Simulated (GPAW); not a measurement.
Entries from a set of simulations; values are calculated unless marked as measured.

RbCl (Pm-3m): G0W0 with GPAW, start to end. The structure is cubic, space group Pm-3m (No. 221). The conventional cell has a = 3.936 Å, b = 3.936 Å, c = 3.936 Å, α = 90.00°, β = 90.00°, γ = 90.00°. Rb has 8 Cl at 3.41 Å nearest. Nearest to Cl lie 8 Rb at 3.41 Å. Farther neighbours and most contacts between anions are not listed. The calculation used DFT, LDA, plane waves, PAW (and 1 further level or step) in GPAW 26.7.0, with cutoff 450 eV, GPAW PAW setups 1.2.1 data release, 4×4×4 k-mesh, nbands 401 in one of its runs. The LDA gap is 4.53 eV, indirect, the G0W0 gap on the mesh is 7.34 eV and the GW settings are 4×4×4 mesh, 182 bands, screening to 120 eV, Godby-Needs plasmon pole. The known limits are not at the basis limit; no spin-orbit coupling; coarse k mesh. It took 3 runs, 59 s in all on 4 MPI ranks of Arm Neoverse V1, shared host (the runs of this entry). G0W0 moves the gap on the mesh from 4.53 eV to 7.34 eV (+2.81 eV), with Z of 0.79 and 0.87 at the edges. Only 2 of the mesh's irreducible points were corrected, so a valley elsewhere could overtake. The cell and positions are those that the Materials Project relaxed with its own functionals (PBE, PBE+U or r2SCAN), kept fixed. This is not the form that RbCl usually takes at ambient conditions. Limits: no spin-orbit coupling. Bands and cutoff are finite, so the gap is not at the basis limit. The miss can reach some tenths of an eV and take either sign; the mesh is an error of its own. The 4×4×4 mesh is coarse for this cell, which bears on the long-range parts of exchange and screening.

```xyz
2
Lattice="3.9360 0.0000 0.0000 0.0000 3.9360 0.0000 0.0000 0.0000 3.9360" Properties=species:S:1:pos:R:3 pbc="T T T"
Rb    0.0000    0.0000    0.0000
Cl    1.9680    1.9680    1.9680
```

[Paths, hosts, dates, memory and timing lines, banners, echoed tables and standing remarks are left out of the program output.]

[Logs are printed without paths, hosts, clocks, repeated set-up lines and the standing remarks that a program may print on its own settings, such as how far it seeks lower states.]

[Runs of the session that timed out or met a known fault of the program may be left out.]

[Hosts, paths, dates, database ids (printed as entryN), source tags and the programs' standing remarks are cut or masked in the printed files.]
